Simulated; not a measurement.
# Magnetic state of CeSi2Pd2 from several starts, part 2 of 2

Wanted: the moments of CeSi2Pd2 and the energy of each order that was tried.

Plane-wave spin-polarised DFT; first run at PBE with U = 6 eV on Ce f; each input names its own settings.

So far, largest site moment (μB): step 2 (run 1 (ferro +)) 0.988; step 3 (start 2: antiferro q=(0,1/2,0) +−) 0.991.

In doubt: a part-filled 4f shell, where there is one, can sit in one of many states (steps 4, 5, 6, 7), so energies may not be the lowest and differences between runs may mislead.

## 4. Start 3: antiferro q=(1/2,1/2,1/2) +−

Level of this step: PBE with U = 6 eV on Ce f; plane-wave spin-polarised DFT, collinear, default PAW files, self-consistent single point.

A self-consistent run from these starting moments shows which magnetic state they lead to.

To compare like with like, the orbital state of the lowest run so far is carried over.

The cell is doubled to 10 atoms to hold this order.

This run holds the same structure in another cell (a 5.788 → 11.576 Å, b 11.576 → 9.906 Å, c 5.788 → 4.236 Å, α 137.1 → 90.0°, β 137.1 → 68.5°, γ 62.3 → 31.2°).

File input.yaml:

```yaml
crystal:
  lattice:
    - [-4.2356300536, 4.2356300536, 9.9061803044]
    - [0.0, 0.0, 9.9061803044]
    - [0.0, 4.2356300536, 0.0]
  atoms:
    - { symbol: Ce, position: [0.0, 0.0, 0.0], spin: 1.0 }
    - { symbol: Ce, position: [0.5, 0.0, 0.0], spin: -1.0 }
    - { symbol: Si, position: [0.0, 0.61909793, 0.0] }
    - { symbol: Si, position: [0.5, 0.61909793, 0.0] }
    - { symbol: Si, position: [0.0, 0.38090207, 0.0] }
    - { symbol: Si, position: [0.5, 0.38090207, 0.0] }
    - { symbol: Pd, position: [0.5, 0.75, 0.5] }
    - { symbol: Pd, position: [0.0, 0.75, 0.5] }
    - { symbol: Pd, position: [0.0, 0.25, 0.5] }
    - { symbol: Pd, position: [0.5, 0.25, 0.5] }
magnetization:
  spin_polarized: true
kpoints:
  mp_grid: { grid: [6, 12, 12] }
hamiltonian:
  xc: pbe
  hubbard:
    occupation_matrices:
      a0_more:
        matrix:
          - [0.0049, 0.0, 0.0, -0.0002, 0.0, 0.0, 0.0]
          - [0.0, 0.0061, 0.0, 0.0, 0.0, 0.0011, 0.0]
          - [0.0, 0.0, 0.6212, 0.0, 0.0002, 0.0, -0.4769]
          - [-0.0002, 0.0, 0.0, 0.0071, 0.0, 0.0, 0.0]
          - [0.0, 0.0, 0.0002, 0.0, 0.0047, 0.0, -0.0002]
          - [0.0, 0.0011, 0.0, 0.0, 0.0, 0.0043, 0.0]
          - [0.0, 0.0, -0.4769, 0.0, -0.0002, 0.0, 0.3727]
      a0_less:
        matrix:
          - [0.0046, 0.0, 0.0, 0.0001, 0.0, 0.0, 0.0]
          - [0.0, 0.0054, 0.0, 0.0, 0.0, 0.0009, 0.0]
          - [0.0, 0.0, 0.0049, 0.0, 0.0, 0.0, -0.0003]
          - [0.0001, 0.0, 0.0, 0.0062, 0.0, 0.0, 0.0]
          - [0.0, 0.0, 0.0, 0.0, 0.0045, 0.0, 0.0]
          - [0.0, 0.0009, 0.0, 0.0, 0.0, 0.0041, 0.0]
          - [0.0, 0.0, -0.0003, 0.0, 0.0, 0.0, 0.0038]
    sites:
      - { site: 0, l: f, u_eff: 6.0, starting_ns: [{ spin: up, occupation_matrix: a0_more }, { spin: down, occupation_matrix: a0_less }] }
      - { site: 1, l: f, u_eff: 6.0, starting_ns: [{ spin: up, occupation_matrix: a0_less }, { spin: down, occupation_matrix: a0_more }] }
scf:
  occupations: { method: fermi_dirac, width: 0.15 }
  lower_state_search: "off"
checkpoint:
  write: ground.run
  compress: false
  write_wavefunctions: false
  write_every: 100000
```

On the command line:

```bash
$ dft run input.yaml --threads 4 --pin off --max-ram 8192MiB --backend cpu --events-out ev --progress --plain --runs-dir out
```

Numbers of over 12 decimals in the logs are rounded to 6 here.

Log:

```text
[...]
k-point 1 ↑: bands = [... 52 lower, 13.9997, 14.1667, 14.1807, 15.4791, 15.5866, 15.8434, 16.5990, 17.1322, ... 15 higher]
  k-point 2 ↑: bands = [... 52 lower, 14.1722, 14.2136, 14.2171, 14.8289, 15.6578, 16.5426, 16.6259, 16.6752, ... 15 higher]
  k-point 259 ↓: bands = [... 52 lower, 13.5531, 13.5629, 13.5688, 14.2502, 14.2511, 14.2562, 14.2621, 17.4402, ... 15 higher]
Occupation matrices written to <dir>
[key lines of the parts left out:]
SCF converged after 16 iterations (14 of them on 69 bands)
Magnetization: 0.0000 μB (56.0000 up, 56.0000 down)
Free energy (F): -43593.614357 eV
Fermi energy:    14.858665 eV
```

It took 2.4 min on 4 threads of Arm Neoverse V2, shared host; peak memory 4.7 GiB.

Site moment by atom:

| atom | site moment (μB) |
| --- | --- |
| Ce1 | 0.990 |
| Ce2 | -0.990 |
| Si3 | 0.003 |
| Si4 | -0.003 |
| Si5 | 0.003 |
| Si6 | -0.003 |
| Pd7 | 0.006 |
| Pd8 | -0.006 |
| Pd9 | -0.006 |
| Pd10 | 0.006 |

The run ends antiferromagnetic, with moments up to 0.990 μB, 0.0563 meV an atom below the first run in free energy.

## 5. Order 4, typed as antiferro q=(0,0,1/2) +−

The shells start from the occupation matrices of the lowest run so far, in the hope that the orders share one orbital state.

The cell is doubled to 10 atoms to hold this order.

This run holds the same structure in another cell (a 11.576 → 5.788 Å, b 9.906 → 5.788 Å, c 4.236 → 11.576 Å, α 90.0 → 137.1°, β 68.5 → 137.1°, γ 31.2 → 62.3°).

File input.yaml:

```yaml
crystal:
  lattice:
    - [-2.1178150268, 2.1178150268, 4.9530901522]
    - [2.1178150268, -2.1178150268, 4.9530901522]
    - [4.2356300536, 4.2356300536, -9.9061803044]
  atoms:
    - { symbol: Ce, position: [0.0, 0.0, 0.0], spin: 1.0 }
    - { symbol: Ce, position: [0.0, 0.0, 0.5], spin: -1.0 }
    - { symbol: Si, position: [0.61909793, 0.61909793, 0.0] }
    - { symbol: Si, position: [0.61909793, 0.61909793, 0.5] }
    - { symbol: Si, position: [0.38090207, 0.38090207, 0.0] }
    - { symbol: Si, position: [0.38090207, 0.38090207, 0.5] }
    - { symbol: Pd, position: [0.25, 0.75, 0.25] }
    - { symbol: Pd, position: [0.25, 0.75, 0.75] }
    - { symbol: Pd, position: [0.75, 0.25, 0.25] }
    - { symbol: Pd, position: [0.75, 0.25, 0.75] }
magnetization:
  spin_polarized: true
kpoints:
  mp_grid: { grid: [12, 12, 6] }
hamiltonian:
  xc: pbe
  hubbard:
    occupation_matrices:
      a0_more:
        matrix:
          - [0.0049, 0.0, 0.0, -0.0002, 0.0, 0.0, 0.0]
          - [0.0, 0.0062, 0.0, 0.0, 0.0, 0.0011, 0.0]
          - [0.0, 0.0, 0.6215, 0.0, 0.0002, 0.0, -0.4767]
          - [-0.0002, 0.0, 0.0, 0.0071, 0.0, 0.0, 0.0]
          - [0.0, 0.0, 0.0002, 0.0, 0.0047, 0.0, -0.0002]
          - [0.0, 0.0011, 0.0, 0.0, 0.0, 0.0044, 0.0]
          - [0.0, 0.0, -0.4767, 0.0, -0.0002, 0.0, 0.3723]
      a0_less:
        matrix:
          - [0.0046, 0.0, 0.0, 0.0, 0.0, 0.0, 0.0]
          - [0.0, 0.0054, 0.0, 0.0, 0.0, 0.0009, 0.0]
          - [0.0, 0.0, 0.0049, 0.0, 0.0, 0.0, -0.0003]
          - [0.0, 0.0, 0.0, 0.0063, 0.0, 0.0, 0.0]
          - [0.0, 0.0, 0.0, 0.0, 0.0045, 0.0, 0.0]
          - [0.0, 0.0009, 0.0, 0.0, 0.0, 0.0041, 0.0]
          - [0.0, 0.0, -0.0003, 0.0, 0.0, 0.0, 0.0038]
    sites:
      - { site: 0, l: f, u_eff: 6.0, starting_ns: [{ spin: up, occupation_matrix: a0_more }, { spin: down, occupation_matrix: a0_less }] }
      - { site: 1, l: f, u_eff: 6.0, starting_ns: [{ spin: up, occupation_matrix: a0_less }, { spin: down, occupation_matrix: a0_more }] }
scf:
  occupations: { method: fermi_dirac, width: 0.15 }
  lower_state_search: "off"
checkpoint:
  write: ground.run
  compress: false
  write_wavefunctions: false
  write_every: 100000
```

Log:

```text
[...]
Crystal: 10 atoms, lattice volume = 177.722 Å³
Basis set: ecut = 420 eV, 3451 PW (Γ)
Bands: 69, of which v1, the nominal top of the filled ones, is band 56 counted from 1 (55 counted from 0)
Symmetry: 2 space group operations
k-points: 436 of 864
[...]
Starting moments: Σ|m| = 2 μB on 2 of 10 sites
[...]
k-point 1 ↑: bands = [... 52 lower, 13.7296, 13.7733, 14.0002, 14.1745, 14.2928, 14.4118, 15.5780, 16.6016, ... 15 higher]
  k-point 2 ↑: bands = [... 52 lower, 13.9128, 14.0548, 14.1733, 14.2136, 14.2971, 14.5973, 14.8337, 17.2916, ... 15 higher]
  k-point 435 ↓: bands = [... 52 lower, 14.2264, 14.8166, 14.9120, 15.5398, 15.5755, 16.2063, 16.2317, 17.1636, ... 15 higher]
Occupation matrices written to <dir>
[key lines of the parts left out:]
SCF converged after 16 iterations (14 of them on 69 bands)
Magnetization: 0.0000 μB (56.0000 up, 56.0000 down)
Free energy (F): -43593.613416 eV
Fermi energy:    14.858536 eV
```

Wall time 3.7 min (4 threads); peak memory 6.7 GiB; 15 min of CPU time.

The run ends antiferromagnetic, with moments up to 0.989 μB.

## 6. Order 5, typed as antiferro q=(0,1/2,0) +−

The same order again, its shells started from the orbital state of the lowest run.

input.yaml, the sections that differ from step 5:

```yaml
crystal:
  lattice:
    - [-2.1178150268, 2.1178150268, 4.9530901522]
    - [4.2356300536, -4.2356300536, 9.9061803044]
    - [2.1178150268, 2.1178150268, -4.9530901522]
  atoms:
    - { symbol: Ce, position: [0.0, 0.0, 0.0], spin: 1.0 }
    - { symbol: Ce, position: [0.0, 0.5, 0.0], spin: -1.0 }
    - { symbol: Si, position: [0.61909793, 0.309548965, 0.0] }
    - { symbol: Si, position: [0.61909793, 0.809548965, 0.0] }
    - { symbol: Si, position: [0.38090207, 0.190451035, 0.0] }
    - { symbol: Si, position: [0.38090207, 0.690451035, 0.0] }
    - { symbol: Pd, position: [0.25, 0.375, 0.5] }
    - { symbol: Pd, position: [0.25, 0.875, 0.5] }
    - { symbol: Pd, position: [0.75, 0.125, 0.5] }
    - { symbol: Pd, position: [0.75, 0.625, 0.5] }
kpoints:
  mp_grid: { grid: [12, 6, 12] }
# magnetization, hamiltonian, scf, checkpoint: as in step 5
```

Log:

```text
[...]
Crystal: 10 atoms, lattice volume = 177.722 Å³
Basis set: ecut = 420 eV, 3461 PW (Γ)
Bands: 69, of which v1, the nominal top of the filled ones, is band 56 counted from 1 (55 counted from 0)
Symmetry: 4 space group operations
[...]
k-points: 242 of 864
[...]
Starting moments: Σ|m| = 2 μB on 2 of 10 sites
[...]
k-point 1 ↑: bands = [... 52 lower, 13.7707, 13.9995, 14.1747, 14.3012, 15.5779, 15.8561, 16.3812, 16.6061, ... 15 higher]
  k-point 2 ↑: bands = [... 52 lower, 14.0551, 14.1721, 14.2134, 14.3468, 14.8304, 15.1748, 15.7689, 17.2917, ... 15 higher]
  k-point 241 ↓: bands = [... 52 lower, 14.4271, 14.7972, 14.7986, 15.8807, 15.8807, 16.6916, 16.8194, 17.2018, ... 15 higher]
Occupation matrices written to <dir>
[key lines of the parts left out:]
SCF converged after 16 iterations (14 of them on 69 bands)
Magnetization: 0.0000 μB (56.0000 up, 56.0000 down)
Free energy (F): -43593.614160 eV
Fermi energy:    14.858133 eV
```

Run time: 2.1 min. Hardware: 4 threads; peak memory 4.4 GiB.

The run ends antiferromagnetic, with moments up to 0.991 μB.

It ends on the same state as the earlier run of this order.

## 7. Start 6: ferro +

The same order again, its shells started from the orbital state of the lowest run.

File input.yaml:

```yaml
crystal:
  lattice:
    - [-2.1178150268, 2.1178150268, 4.9530901522]
    - [2.1178150268, -2.1178150268, 4.9530901522]
    - [2.1178150268, 2.1178150268, -4.9530901522]
  atoms:
    - { symbol: Ce, position: [0.0, 0.0, 0.0], spin: 1.0 }
    - { symbol: Si, position: [0.61909793, 0.61909793, 0.0] }
    - { symbol: Si, position: [0.38090207, 0.38090207, 0.0] }
    - { symbol: Pd, position: [0.25, 0.75, 0.5] }
    - { symbol: Pd, position: [0.75, 0.25, 0.5] }
magnetization:
  spin_polarized: true
kpoints:
  mp_grid: { grid: [12, 12, 12] }
hamiltonian:
  xc: pbe
  hubbard:
    occupation_matrices:
      a0_more:
        matrix:
          - [0.0049, 0.0, 0.0, -0.0002, 0.0, 0.0, 0.0]
          - [0.0, 0.0062, 0.0, 0.0, 0.0, 0.0011, 0.0]
          - [0.0, 0.0, 0.6215, 0.0, 0.0002, 0.0, -0.4767]
          - [-0.0002, 0.0, 0.0, 0.0071, 0.0, 0.0, 0.0]
          - [0.0, 0.0, 0.0002, 0.0, 0.0047, 0.0, -0.0002]
          - [0.0, 0.0011, 0.0, 0.0, 0.0, 0.0044, 0.0]
          - [0.0, 0.0, -0.4767, 0.0, -0.0002, 0.0, 0.3723]
      a0_less:
        matrix:
          - [0.0046, 0.0, 0.0, 0.0, 0.0, 0.0, 0.0]
          - [0.0, 0.0054, 0.0, 0.0, 0.0, 0.0009, 0.0]
          - [0.0, 0.0, 0.0049, 0.0, 0.0, 0.0, -0.0003]
          - [0.0, 0.0, 0.0, 0.0063, 0.0, 0.0, 0.0]
          - [0.0, 0.0, 0.0, 0.0, 0.0045, 0.0, 0.0]
          - [0.0, 0.0009, 0.0, 0.0, 0.0, 0.0041, 0.0]
          - [0.0, 0.0, -0.0003, 0.0, 0.0, 0.0, 0.0038]
    sites:
      - { site: 0, l: f, u_eff: 6.0, starting_ns: [{ spin: up, occupation_matrix: a0_more }, { spin: down, occupation_matrix: a0_less }] }
scf:
  occupations: { method: fermi_dirac, width: 0.15 }
  lower_state_search: "off"
checkpoint:
  write: ground.run
  compress: false
  write_wavefunctions: false
  write_every: 100000
```

Log:

```text
[...]
Crystal: 5 atoms, lattice volume = 88.861 Å³
Basis set: ecut = 420 eV, 1713 PW (Γ)
Bands: 35, of which v1, the nominal top of the filled ones, is band 28 counted from 1 (27 counted from 0)
Symmetry: 4 space group operations
k-points: 476 of 1728
[...]
Starting moments: Σ|m| = 1 μB on 1 of 5 sites
[...]
k-point 1 ↑: bands = [... 24 lower, 12.6038, 12.7654, 13.7539, 13.9899, 14.1576, 15.5846, 16.6759, 17.9494, ... 6 higher]
  k-point 2 ↑: bands = [... 24 lower, 12.6000, 12.6508, 14.0430, 14.1579, 14.2056, 14.8123, 17.3169, 18.1871, ... 6 higher]
  k-point 475 ↓: bands = [... 24 lower, 14.0982, 14.0983, 15.2455, 15.4995, 17.4054, 18.1983, 18.3283, 18.3700, ... 6 higher]
Occupation matrices written to <dir>
[key lines of the parts left out:]
SCF converged after 16 iterations (13 of them on 35 bands)
Magnetization: 1.0240 μB (28.5120 up, 27.4880 down)
Free energy (F): -21796.806896 eV
Fermi energy:    14.858152 eV
```

The job ended after 1.7 min (4 threads; peak memory 2.6 GiB; 6.8 min of CPU time).

The run ends ferromagnetic, with moments up to 0.988 μB.

It ends on the same state as the earlier run of this order.

## 8. Ranking

Lowest of the starts tried; no proof of the ground state. Ranking, by row:

```csv
typed order,final state,order kept,energy over the lowest (meV an atom),energy (meV a magnetic atom),largest moment (μB),net moment (μB a cell),atoms
"antiferro q=(1/2,1/2,1/2) +-",antiferromagnetic,yes,0,0,0.99,0,10
"antiferro q=(0,1/2,0) +-",antiferromagnetic,yes,0.02,0.098,0.991,0,10
ferro +,ferromagnetic,yes,0.056,0.282,0.988,1.024,5
"antiferro q=(0,0,1/2) +-",antiferromagnetic,yes,0.094,0.47,0.989,0,10
```

## 9. Outcome

```yaml
lowest_state_found: antiferromagnetic (typed antiferro q=(1/2,1/2,1/2) +−)
largest_site_moment_in_that_state: 0.990 μB
net_moment_a_cell_in_that_state: 0 μB
next_state: antiferromagnetic, 0.0983 meV a magnetic atom higher
```

In words: Of the runs that finished, the antiferromagnetic state from the start «antiferro q=(1/2,1/2,1/2) +−» lies lowest, with moments up to 0.990 μB, 0.098 meV a magnetic atom below the next, another antiferromagnetic state. The two lowest states lie so close that the mesh, the functional or spin–orbit coupling could swap them. The moments on Ce change by no more than 1 % between the orders, so they keep their size. These are free energies at a smearing of 0.15 eV.

What this leaves open: Only free energies at a smearing of 0.15 eV are compared; with states at the Fermi level the differences shift at zero width. Only the starts of this study were tried, which is no proof of the ground state: further patterns and wavevectors are not in the ranking. Computed site moments are spin alone, inside a sphere; measured ones hold the orbital part as well. The cell is a computed entry of a database, at its computed volume; whether it is the phase that this substance takes at low temperature was not checked, so the results belong to this structure alone. The program's own search for lower states was off in the run that this rests on. Compounds of Ce, Sm and Yb can be of mixed valence; a U then imposes a local moment that the real crystal need not have. Open f shells have many stationary orbital fillings and no spin–orbit coupling acts here, so the state need not be the lowest and spin-only moments miss the orbital part.

Comparison with the measured values:

```
        quantity  measured  PBE with U = 6 eV on Ce f
moment (Ce) (μB)      0.62             0.99 (+59.7 %)
```

Measured values from arxiv:1307.5662 (2013).

**Verdict.** The moment is off by +59.7 %. No cell relaxation is part of this session.

[Logs and program files are shortened in this print: banners, set-up blocks, solver, clock and traceback lines can be left out without a mark of their own.]

[Logs are printed without paths, hosts, clocks, repeated set-up lines and the standing remarks that a program may print on its own settings, such as how far it seeks lower states.]

[Hosts, paths, dates, database ids (printed as entryN), source tags and the programs' standing remarks are cut or masked in the printed files.]

[Where a cell is said to come from a database of computed structures, the database is the Materials Project.]
